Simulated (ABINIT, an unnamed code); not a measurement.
In doubt: a PseudoDojo file used here is known to give poor structures and forces, which bears on pressures, cells, forces and phonons.

Two runs on VCu3S4 (Sulvanite).

```xyz
8
Lattice="5.3912 0.0000 0.0000 0.0000 5.3912 0.0000 0.0000 0.0000 5.3912" Properties=species:S:1:pos:R:3 pbc="T T T"
V     0.0000    0.0000    0.0000
Cu    2.6956    0.0000    0.0000
Cu    0.0000    2.6956    0.0000
Cu    0.0000    0.0000    2.6956
S     1.2788    1.2788    1.2788
S     1.2788    4.1124    4.1124
S     4.1124    4.1124    1.2788
S     4.1124    1.2788    4.1124
```

The cell and positions come from the Crystallography Open Database and are kept as given unless a step says otherwise.

The first (ABINIT, G0W0 on LDA, norm-conserving files, 2×2×2 mesh, 237 bands, screening to 141.5 eV, Godby-Needs plasmon pole) moved the gap on the mesh from 0.98 eV to 2.21 eV.

Q: What gap does the second give (unnamed code, G0W0 on LDA, norm-conserving files, 2×2×2 mesh, 237 bands, screening to 141.5 eV, Godby-Needs plasmon pole)?

2.25 eV, that is +0.04 eV from the first. The unnamed code solves the quasiparticle equation, where the first program linearises it; linearised, the unnamed code gives 2.262 eV. The starting gaps are 0.984 eV and 0.960 eV, so the corrections differ by +0.062 eV. No run here separates the causes.

The 2×2×2 mesh is coarse for this cell (its supercell is 11 Å along the shortest edge). The RPA ε∞ on it, from the LDA start, is 7.84; such meshes misread the long-range screening, most where the gap is narrow.

The runs have no spin polarisation. For a closed low-spin shell that is the natural state; where a d or f shell is open it is a constraint, and the gap is then not the crystal's own.

Measured cost of this study's runs, whether or not they are used above (LDA, VCu3S4, 8 atoms), on shared hosts:

| program | run | k-mesh | cutoff | bands | empty bands | screening cutoff | frequencies | hardware | wall time |
| --- | --- | --- | --- | --- | --- | --- | --- | --- | --- |
| unnamed code | G0W0 | 2×2×2 | 1034 eV | – | 190 | 141.5 eV | plasmon pole | 4 threads of Arm Neoverse V2 | 30 s |

Each time is that of one step. Some steps read the files of earlier runs, which need not all be listed here.

[Paths, hosts, dates, memory and timing lines, banners, echoed tables and standing remarks are left out of the program output.]

[Logs are printed without paths, hosts, clocks, repeated set-up lines and the standing remarks that a program may print on its own settings, such as how far it seeks lower states.]

[Runs of the session that timed out or met a known fault of the program may be left out.]

[Hosts, paths, dates, database ids (printed as entryN), source tags and the programs' standing remarks are cut or masked in the printed files.]

[G0W0 gaps are taken among the corrected bands and points alone; a level outside them can change the order at an edge.]

[Where the unnamed code stands beside ABINIT at settings called matched, ABINIT's density can come from a denser mesh and the files from another edition; pairs whose starting gaps differed by over 0.03 eV were left out, so agreement reads better than it is.]
